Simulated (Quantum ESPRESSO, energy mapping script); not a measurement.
# Spin model of CrBr2 from collinear orders (isotropic strain to volume × 1.06), part 2 of 2

How strongly do the moments of CrBr2 couple under PBE+U (3.5 eV), QE, GBRV? The plan is to run several orders and fit a Heisenberg model.

PBE with U = 3.5 eV on Cr d, ortho-atomic projectors; plane waves, U on orthogonalised atomic orbitals unless named otherwise, collinear spin, no spin–orbit coupling.

So far. Step 3 (Run 2 (compensated +−; cell A, 6 atoms)): The run ends antiferromagnetic, 0.32 meV a magnetic atom below the parallel order of its cell, a difference that unlike orbital or electronic states can set, not exchange alone. Step 4 (Parallel start in cell B (6 atoms)): The run ends ferromagnetic. For each magnetic atom its energy differs from the parallel run of the first cell by 0.11 meV, an error that one common reference would have brought in.

## Step 5: Order 4: compensated +−, cell B of 6 atoms

Level of this step: PBE with U = 3.5 eV on Cr d, ortho-atomic projectors, GBRV potentials (Quantum ESPRESSO).

This order reverses 0 of the 2 neighbours at 3.73 Å, 4 of the 4 neighbours at 4.25 Å and 2 of the 2 neighbours at 6.63 Å, counted for an average magnetic atom.

pw.in

```
&control
  calculation = 'scf'
  prefix = 'pw'
  outdir = './tmp/'
  pseudo_dir = './pseudo/'
  verbosity = 'low'
/
&system
  ibrav = 0
  nat = 6
  ntyp = 3
  ecutwfc = 45
  ecutrho = 360
  nbnd = 40
  occupations = 'smearing'
  smearing = 'fd'
  degauss = 0.00367493
  nspin = 2
  starting_magnetization(1) = 0.2143
  starting_magnetization(2) = -0.2143
/
&electrons
  conv_thr = 1.5e-08
  electron_maxstep = 120
  mixing_beta = 0.3
  mixing_mode = 'plain'
/
ATOMIC_SPECIES
  Cr1 51.9961 Cr.upf
  Cr2 51.9961 Cr.upf
  Br 79.9040 Br.upf
CELL_PARAMETERS angstrom
  0.00000000 -3.73393431 0.00000000
  -3.07701001 1.86696716 -6.59276145
  7.63622506 0.00000000 0.00000000
ATOMIC_POSITIONS crystal
  Cr1 0.00000000 0.00000000 0.00000000
  Cr2 0.50000000 0.00000000 0.50000000
  Br 0.88338600 0.76677200 0.52916000
  Br 0.38338600 0.76677200 0.02916000
  Br 0.61661400 0.23322800 0.97084000
  Br 0.11661400 0.23322800 0.47084000
K_POINTS automatic
  6 6 3 0 0 0
HUBBARD {ortho-atomic}
U Cr1-3d 3.5
U Cr2-3d 3.5
```

On the command line:

```console
$ OMP_NUM_THREADS=1 mpirun -n 8 pw.x -nk 8 -in pw.in > pw.out
```

Log:

```text
[banner, memory and clock lines left out]
Program PWSCF v.7.5 starts
[...]
unit-cell volume          =    1268.5552 (a.u.)^3
     number of atoms/cell      =            6
[...]
number of electrons       =        56.00
     number of Kohn-Sham states=           40
     kinetic-energy cutoff     =      45.0000  Ry
     charge density cutoff     =     360.0000  Ry
[...]
The total energy is F=E-TS. E is the sum of the following terms:
     one-electron contribution =    -354.38803229 Ry
     hartree contribution      =     190.91825320 Ry
     xc contribution           =    -149.78939744 Ry
     ewald contribution        =    -225.38574893 Ry
     Hubbard energy            =       0.11274375 Ry
     total magnetization       =     0.00 Bohr mag/cell
     absolute magnetization    =     8.59 Bohr mag/cell
     convergence has been achieved in  12 iterations
[key lines of the parts left out:]
!    total energy              =    -538.53218170 Ry
the Fermi energy is     3.7417 ev
```

Run time: 53 s. Hardware: 8 MPI ranks of AMD EPYC 7B13 (Zen 3), shared host; peak memory 2.1 GiB; 7.1 min of CPU time.

The run ends antiferromagnetic, 3.84 meV a magnetic atom below the parallel order of its cell, a difference that unlike orbital or electronic states can set, not exchange alone.

## Step 6: Parallel start in cell C (6 atoms)

The parallel order again, as the reference for this cell.

This run holds the same structure in another cell (b 7.511 → 4.250 Å, c 7.636 → 13.269 Å, α 114.2 → 95.8°, γ 104.4 → 116.1°).

pw.in

```
&control
  calculation = 'scf'
  prefix = 'pw'
  outdir = './tmp/'
  pseudo_dir = './pseudo/'
  verbosity = 'low'
/
&system
  ibrav = 0
  nat = 6
  ntyp = 2
  ecutwfc = 45
  ecutrho = 360
  nbnd = 44
  occupations = 'smearing'
  smearing = 'fd'
  degauss = 0.00367493
  nspin = 2
  starting_magnetization(1) = 0.2143
/
&electrons
  conv_thr = 1.5e-08
  electron_maxstep = 120
  mixing_beta = 0.3
  mixing_mode = 'plain'
/
ATOMIC_SPECIES
  Cr 51.9961 Cr.upf
  Br 79.9040 Br.upf
CELL_PARAMETERS angstrom
  0.00000000 -3.73393431 0.00000000
  -3.81811253 1.86696716 0.00000000
  1.48220504 0.00000000 -13.18552290
ATOMIC_POSITIONS crystal
  Cr 0.00000000 0.00000000 0.50000000
  Cr 0.00000000 0.00000000 0.00000000
  Br 0.35422600 0.70845200 0.38338600
  Br 0.35422600 0.70845200 0.88338600
  Br 0.64577400 0.29154800 0.11661400
  Br 0.64577400 0.29154800 0.61661400
K_POINTS automatic
  6 6 2 0 0 0
HUBBARD {ortho-atomic}
U Cr-3d 3.5
```

Log:

```text
[banner, memory and clock lines left out]
Program PWSCF v.7.5 starts
[...]
unit-cell volume          =    1268.5552 (a.u.)^3
     number of atoms/cell      =            6
[...]
number of electrons       =        56.00
     number of Kohn-Sham states=           44
     kinetic-energy cutoff     =      45.0000  Ry
     charge density cutoff     =     360.0000  Ry
[...]
The total energy is F=E-TS. E is the sum of the following terms:
     one-electron contribution =    -354.39576544 Ry
     hartree contribution      =     190.93010894 Ry
     xc contribution           =    -149.79234472 Ry
     ewald contribution        =    -225.38574893 Ry
     Hubbard energy            =       0.11212981 Ry
     total magnetization       =     8.00 Bohr mag/cell
     absolute magnetization    =     8.59 Bohr mag/cell
     convergence has been achieved in  13 iterations
[key lines of the parts left out:]
!    total energy              =    -538.53162033 Ry
the Fermi energy is     3.8715 ev
```

Wall time 49 s (8 MPI ranks); peak memory 2 GiB; 6.5 min of CPU time.

The run ends ferromagnetic. For each magnetic atom its energy differs from the parallel run of the first cell by 0.08 meV, an error that one common reference would have brought in.

## Step 7: Order 6: compensated +−, cell C of 6 atoms

This order reverses 0 of the 2 neighbours at 3.73 Å, 0 of the 4 neighbours at 4.25 Å and 2 of the 2 neighbours at 6.63 Å, counted for an average magnetic atom.

Changes to pw.in since step 6:

```diff
@@ -10,6 +10,6 @@
   nat = 6
-  ntyp = 2
+  ntyp = 3
   ecutwfc = 45
   ecutrho = 360
-  nbnd = 44
+  nbnd = 40
   occupations = 'smearing'
@@ -19,2 +19,3 @@
   starting_magnetization(1) = 0.2143
+  starting_magnetization(2) = -0.2143
 /
@@ -27,3 +28,4 @@
 ATOMIC_SPECIES
-  Cr 51.9961 Cr.upf
+  Cr1 51.9961 Cr.upf
+  Cr2 51.9961 Cr.upf
   Br 79.9040 Br.upf
@@ -34,4 +36,4 @@
 ATOMIC_POSITIONS crystal
-  Cr 0.00000000 0.00000000 0.50000000
-  Cr 0.00000000 0.00000000 0.00000000
+  Cr1 0.00000000 0.00000000 0.50000000
+  Cr2 0.00000000 0.00000000 0.00000000
   Br 0.35422600 0.70845200 0.38338600
@@ -43,2 +45,3 @@
 HUBBARD {ortho-atomic}
-U Cr-3d 3.5
+U Cr1-3d 3.5
+U Cr2-3d 3.5
```

Log:

```text
[banner, memory and clock lines left out]
Program PWSCF v.7.5 starts
[...]
unit-cell volume          =    1268.5552 (a.u.)^3
     number of atoms/cell      =            6
[...]
number of electrons       =        56.00
     number of Kohn-Sham states=           40
     kinetic-energy cutoff     =      45.0000  Ry
     charge density cutoff     =     360.0000  Ry
[...]
The total energy is F=E-TS. E is the sum of the following terms:
     one-electron contribution =    -354.39695339 Ry
     hartree contribution      =     190.93150395 Ry
     xc contribution           =    -149.79253321 Ry
     ewald contribution        =    -225.38574893 Ry
     Hubbard energy            =       0.11210807 Ry
     total magnetization       =     0.00 Bohr mag/cell
     absolute magnetization    =     8.59 Bohr mag/cell
     convergence has been achieved in  14 iterations
[key lines of the parts left out:]
!    total energy              =    -538.53162351 Ry
the Fermi energy is     3.8501 ev
```

It took 49 s on 8 MPI ranks; peak memory 2.1 GiB; 6.5 min of CPU time.

The run ends antiferromagnetic, 0.02 meV a magnetic atom below the parallel order of its cell, a difference that unlike orbital or electronic states can set, not exchange alone.

## Step 8: Order 7: parallel, cell D of 6 atoms

A new cell needs its own zero of energy.

This run holds the same structure in another cell (a 3.734 → 4.250 Å, b 4.250 → 6.779 Å, c 13.269 → 7.511 Å, α 95.8 → 64.1°, β 90.0 → 75.0°, γ 116.1 → 81.8°).

pw.in

```
&control
  calculation = 'scf'
  prefix = 'pw'
  outdir = './tmp/'
  pseudo_dir = './pseudo/'
  verbosity = 'low'
/
&system
  ibrav = 0
  nat = 6
  ntyp = 2
  ecutwfc = 45
  ecutrho = 360
  nbnd = 44
  occupations = 'smearing'
  smearing = 'fd'
  degauss = 0.00367493
  nspin = 2
  starting_magnetization(1) = 0.2143
/
&electrons
  conv_thr = 1.5e-08
  electron_maxstep = 120
  mixing_beta = 0.3
  mixing_mode = 'plain'
/
ATOMIC_SPECIES
  Cr 51.9961 Cr.upf
  Br 79.9040 Br.upf
CELL_PARAMETERS angstrom
  3.81811253 -1.86696716 0.00000000
  3.81811253 5.60090147 0.00000000
  3.07701001 1.86696716 6.59276145
ATOMIC_POSITIONS crystal
  Cr 0.00000000 0.00000000 0.00000000
  Cr 0.50000000 0.50000000 0.00000000
  Br 0.85204700 0.20627300 0.23322800
  Br 0.35204700 0.70627300 0.23322800
  Br 0.14795300 0.79372700 0.76677200
  Br 0.64795300 0.29372700 0.76677200
K_POINTS automatic
  5 4 4 0 0 0
HUBBARD {ortho-atomic}
U Cr-3d 3.5
```

Log:

```text
[banner, memory and clock lines left out]
Program PWSCF v.7.5 starts
[...]
unit-cell volume          =    1268.5552 (a.u.)^3
     number of atoms/cell      =            6
[...]
number of electrons       =        56.00
     number of Kohn-Sham states=           44
     kinetic-energy cutoff     =      45.0000  Ry
     charge density cutoff     =     360.0000  Ry
[...]
The total energy is F=E-TS. E is the sum of the following terms:
     one-electron contribution =    -354.39618403 Ry
     hartree contribution      =     190.93047540 Ry
     xc contribution           =    -149.79231806 Ry
     ewald contribution        =    -225.38574891 Ry
     Hubbard energy            =       0.11213712 Ry
     total magnetization       =     8.00 Bohr mag/cell
     absolute magnetization    =     8.59 Bohr mag/cell
     convergence has been achieved in  13 iterations
[key lines of the parts left out:]
!    total energy              =    -538.53163849 Ry
the Fermi energy is     3.8435 ev
```

Elapsed: 66 s, on 8 MPI ranks; peak memory 1.9 GiB; 8.7 min of CPU time.

The run ends ferromagnetic. For each magnetic atom its energy differs from the parallel run of the first cell by -0.04 meV, an error that one common reference would have brought in.

## Step 9: Run 8 (compensated +−; cell D, 6 atoms)

This order reverses 2 of the 2 neighbours at 3.73 Å, 2 of the 4 neighbours at 4.25 Å and 2 of the 2 neighbours at 6.63 Å, counted for an average magnetic atom.

Changes to pw.in since step 8:

```diff
@@ -10,6 +10,6 @@
   nat = 6
-  ntyp = 2
+  ntyp = 3
   ecutwfc = 45
   ecutrho = 360
-  nbnd = 44
+  nbnd = 40
   occupations = 'smearing'
@@ -19,2 +19,3 @@
   starting_magnetization(1) = 0.2143
+  starting_magnetization(2) = -0.2143
 /
@@ -27,3 +28,4 @@
 ATOMIC_SPECIES
-  Cr 51.9961 Cr.upf
+  Cr1 51.9961 Cr.upf
+  Cr2 51.9961 Cr.upf
   Br 79.9040 Br.upf
@@ -34,4 +36,4 @@
 ATOMIC_POSITIONS crystal
-  Cr 0.00000000 0.00000000 0.00000000
-  Cr 0.50000000 0.50000000 0.00000000
+  Cr1 0.00000000 0.00000000 0.00000000
+  Cr2 0.50000000 0.50000000 0.00000000
   Br 0.85204700 0.20627300 0.23322800
@@ -43,2 +45,3 @@
 HUBBARD {ortho-atomic}
-U Cr-3d 3.5
+U Cr1-3d 3.5
+U Cr2-3d 3.5
```

Log:

```text
[banner, memory and clock lines left out]
Program PWSCF v.7.5 starts
[...]
unit-cell volume          =    1268.5552 (a.u.)^3
     number of atoms/cell      =            6
[...]
number of electrons       =        56.00
     number of Kohn-Sham states=           40
     kinetic-energy cutoff     =      45.0000  Ry
     charge density cutoff     =     360.0000  Ry
[...]
The total energy is F=E-TS. E is the sum of the following terms:
     one-electron contribution =    -354.38341567 Ry
     hartree contribution      =     190.91272122 Ry
     xc contribution           =    -149.78838049 Ry
     ewald contribution        =    -225.38574891 Ry
     Hubbard energy            =       0.11313922 Ry
     total magnetization       =     0.00 Bohr mag/cell
     absolute magnetization    =     8.52 Bohr mag/cell
     convergence has been achieved in  13 iterations
[key lines of the parts left out:]
!    total energy              =    -538.53168464 Ry
the Fermi energy is     3.7355 ev
```

The job ended after 62 s (8 MPI ranks; peak memory 2.1 GiB; 8.2 min of CPU time).

The run ends antiferromagnetic, 0.31 meV a magnetic atom below the parallel order of its cell, a difference that unlike orbital or electronic states can set, not exchange alone.

## Step 10: Run 9 (parallel; cell E, 6 atoms)

The parallel order again, as the reference for this cell.

This run holds the same structure in another cell (a 4.250 → 3.734 Å, b 6.779 → 6.634 Å, c 7.511 → 7.636 Å, α 64.1 → 96.4°, β 75.0 → 90.0°, γ 81.8 → 90.0°).

pw.in

```
&control
  calculation = 'scf'
  prefix = 'pw'
  outdir = './tmp/'
  pseudo_dir = './pseudo/'
  verbosity = 'low'
/
&system
  ibrav = 0
  nat = 6
  ntyp = 2
  ecutwfc = 45
  ecutrho = 360
  nbnd = 44
  occupations = 'smearing'
  smearing = 'fd'
  degauss = 0.00367493
  nspin = 2
  starting_magnetization(1) = 0.2143
/
&electrons
  conv_thr = 1.5e-08
  electron_maxstep = 120
  mixing_beta = 0.3
  mixing_mode = 'plain'
/
ATOMIC_SPECIES
  Cr 51.9961 Cr.upf
  Br 79.9040 Br.upf
CELL_PARAMETERS angstrom
  0.00000000 3.73393431 0.00000000
  -0.74110252 0.00000000 6.59276145
  7.63622506 0.00000000 0.00000000
ATOMIC_POSITIONS crystal
  Cr 0.00000000 0.00000000 0.00000000
  Cr 0.50000000 0.00000000 0.50000000
  Br 0.00000000 0.23322800 0.64577400
  Br 0.50000000 0.23322800 0.14577400
  Br 0.00000000 0.76677200 0.35422600
  Br 0.50000000 0.76677200 0.85422600
K_POINTS automatic
  6 4 3 0 0 0
HUBBARD {ortho-atomic}
U Cr-3d 3.5
```

Log:

```text
[banner, memory and clock lines left out]
Program PWSCF v.7.5 starts
[...]
unit-cell volume          =    1268.5552 (a.u.)^3
     number of atoms/cell      =            6
[...]
number of electrons       =        56.00
     number of Kohn-Sham states=           44
     kinetic-energy cutoff     =      45.0000  Ry
     charge density cutoff     =     360.0000  Ry
[...]
The total energy is F=E-TS. E is the sum of the following terms:
     one-electron contribution =    -354.39610858 Ry
     hartree contribution      =     190.93050545 Ry
     xc contribution           =    -149.79239279 Ry
     ewald contribution        =    -225.38574893 Ry
     Hubbard energy            =       0.11212900 Ry
     total magnetization       =     8.00 Bohr mag/cell
     absolute magnetization    =     8.59 Bohr mag/cell
     convergence has been achieved in  13 iterations
[key lines of the parts left out:]
!    total energy              =    -538.53161585 Ry
the Fermi energy is     3.8638 ev
```

It took 47 s on 8 MPI ranks; peak memory 1.8 GiB; 6.2 min of CPU time.

The run ends ferromagnetic. For each magnetic atom its energy differs from the parallel run of the first cell by 0.11 meV, an error that one common reference would have brought in.

## Step 11: Run 10 (compensated +−; cell E, 6 atoms)

This order reverses 0 of the 2 neighbours at 3.73 Å, 4 of the 4 neighbours at 4.25 Å and 0 of the 2 neighbours at 6.63 Å, counted for an average magnetic atom.

Changes to pw.in since step 10:

```diff
@@ -10,6 +10,6 @@
   nat = 6
-  ntyp = 2
+  ntyp = 3
   ecutwfc = 45
   ecutrho = 360
-  nbnd = 44
+  nbnd = 40
   occupations = 'smearing'
@@ -19,2 +19,3 @@
   starting_magnetization(1) = 0.2143
+  starting_magnetization(2) = -0.2143
 /
@@ -27,3 +28,4 @@
 ATOMIC_SPECIES
-  Cr 51.9961 Cr.upf
+  Cr1 51.9961 Cr.upf
+  Cr2 51.9961 Cr.upf
   Br 79.9040 Br.upf
@@ -34,4 +36,4 @@
 ATOMIC_POSITIONS crystal
-  Cr 0.00000000 0.00000000 0.00000000
-  Cr 0.50000000 0.00000000 0.50000000
+  Cr1 0.00000000 0.00000000 0.00000000
+  Cr2 0.50000000 0.00000000 0.50000000
   Br 0.00000000 0.23322800 0.64577400
@@ -43,2 +45,3 @@
 HUBBARD {ortho-atomic}
-U Cr-3d 3.5
+U Cr1-3d 3.5
+U Cr2-3d 3.5
```

Log:

```text
[banner, memory and clock lines left out]
Program PWSCF v.7.5 starts
[...]
unit-cell volume          =    1268.5552 (a.u.)^3
     number of atoms/cell      =            6
[...]
number of electrons       =        56.00
     number of Kohn-Sham states=           40
     kinetic-energy cutoff     =      45.0000  Ry
     charge density cutoff     =     360.0000  Ry
[...]
The total energy is F=E-TS. E is the sum of the following terms:
     one-electron contribution =    -354.38860815 Ry
     hartree contribution      =     190.91890794 Ry
     xc contribution           =    -149.78946927 Ry
     ewald contribution        =    -225.38574893 Ry
     Hubbard energy            =       0.11272676 Ry
     total magnetization       =    -0.00 Bohr mag/cell
     absolute magnetization    =     8.58 Bohr mag/cell
     convergence has been achieved in  12 iterations
[key lines of the parts left out:]
!    total energy              =    -538.53219165 Ry
the Fermi energy is     3.8146 ev
```

Wall time 41 s (8 MPI ranks); peak memory 2 GiB.

The run ends antiferromagnetic, 3.92 meV a magnetic atom below the parallel order of its cell, a difference that unlike orbital or electronic states can set, not exchange alone.

## Step 12: From energies to couplings

Each energy difference is a sum of couplings weighted by the pairs that the order reverses. A few near shells are fitted to the differences by least squares. Energies are those extrapolated to zero occupation width, not the free energies F.

Energies from the parallel order of the same cell:

| order | atoms | energy (meV a magnetic atom) | moments (μB) | moments kept as typed | opposed neighbours at 3.73, 4.25, 6.63 Å |
| --- | --- | --- | --- | --- | --- |
| parallel in cell A | 6 | 0.00 | 3.65 | yes | 0, 0, 0 |
| compensated +− in cell A | 6 | -0.32 | 3.64 | yes | 2, 2, 0 |
| parallel in cell B | 6 | 0.00 | 3.65 | yes | 0, 0, 0 |
| compensated +− in cell B | 6 | -3.84 | 3.65 | yes | 0, 4, 2 |
| parallel in cell C | 6 | 0.00 | 3.65 | yes | 0, 0, 0 |
| compensated +− in cell C | 6 | -0.02 | 3.65 | yes | 0, 0, 2 |
| parallel in cell D | 6 | 0.00 | 3.65 | yes | 0, 0, 0 |
| compensated +− in cell D | 6 | -0.31 | 3.64 | yes | 2, 2, 2 |
| parallel in cell E | 6 | 0.00 | 3.65 | yes | 0, 0, 0 |
| compensated +− in cell E | 6 | -3.92 | 3.65 | yes | 0, 4, 0 |

The Heisenberg fit (each pair counts twice, positive J is ferromagnetic):

| pair | distance (Å) | neighbours | J (meV) |
| --- | --- | --- | --- |
| Cr–Cr | 3.73 | 2 | 0.405 |
| Cr–Cr | 4.25 | 4 | -0.486 |
| Cr–Cr | 6.63 | 2 | 0.00242 |

## Step 13: Outcome

| Quantity | Value |
| --- | --- |
| couplings | not to be trusted |

In words: The warning signs here (open shells started apart) can come from unlike orbital states, and these open shells were not started from one set of occupation matrices, so the fitted couplings are not taken as the crystal's.

50 further runs of the session are left out of this account and of its counts and ranges: runs hit by known faults of a program or its files, repeats, responses too ill-conditioned to give a U, cells squeezed past sense, harmless faults, or fits whose shells could not be counted again from the structure.

[Logs and program files are shortened in this print: banners, set-up blocks, solver, clock and traceback lines can be left out without a mark of their own.]

[Logs are printed without paths, hosts, clocks, repeated set-up lines and the standing remarks that a program may print on its own settings, such as how far it seeks lower states.]

[Hosts, paths, dates, database ids (printed as entryN), source tags and the programs' standing remarks are cut or masked in the printed files.]

[Where a cell is said to come from a database of computed structures, the database is the Materials Project.]
